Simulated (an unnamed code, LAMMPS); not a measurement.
## Glassy 74SiO2-7MgO-10SrO-10ZnO (mol %) (115 atoms): a reference run and its variants

Density of this cell: 2.76 g/cm³. The cell holds 115 atoms: 31 Si, 3 Mg, 4 Sr, 4 Zn and 73 O. Cell: a = 11.789 Å, b = 11.789 Å, c = 11.789 Å, α = 90.0°, β = 90.0°, γ = 90.0°. 115 atoms (31 Si, 3 Mg, 4 Sr, 4 Zn, 73 O) placed at random at 2.69 g/cm³, melted at 4000 K for 10 ps at fixed volume with the Morse and Coulomb pair potential with partial charges (Pedone, Malavasi, Menziani, Cormack and Segre, J. Phys. Chem. B 110, 11780 (2006)). Quenched from 4000 K to 300 K at 50 K/ps and fixed volume, held 10 ps at zero pressure.

Geometry: as in the input.

Reference run: Kohn-Sham DFT, PBE, PAW (set soft_2), plane waves (unnamed code), cutoff 420 eV, Γ point, fixed occupations.

| Item | Value |
| --- | --- |
| r.m.s. force component | 1.354 eV/Å |
| pressure | 4.189 GPa |
| gap (highest filled to lowest empty level) | 1.572 eV |
| SCF cycles | 10 |
| time | 21 s on 8 threads of Arm Neoverse V2, shared host |

Variants, in no order:
A. functional RPBE
B. support functions medium
C. k-mesh 2×2×2
D. basis.ecutwfc = "300 eV"
E. functional r2SCAN (500 eV)

Q: Order the variants from the smallest to the largest r.m.s. change of the forces.

B, C, D, A, E.

```tsv
variant	Δ force, r.m.s. (meV/Å)	share of r.m.s. force (%)
B. support functions medium	0.705	0.0521
C. k-mesh 2×2×2	2.23	0.164
D. basis.ecutwfc = "300 eV"	22.6	1.67
A. functional RPBE	63.3	4.67
E. functional r2SCAN (500 eV)	132	9.75
```

[Logs are printed without paths, hosts, clocks, repeated set-up lines and the standing remarks that a program may print on its own settings, such as how far it seeks lower states.]

[Hosts, paths, dates, database ids (printed as entryN), source tags and the programs' standing remarks are cut or masked in the printed files.]
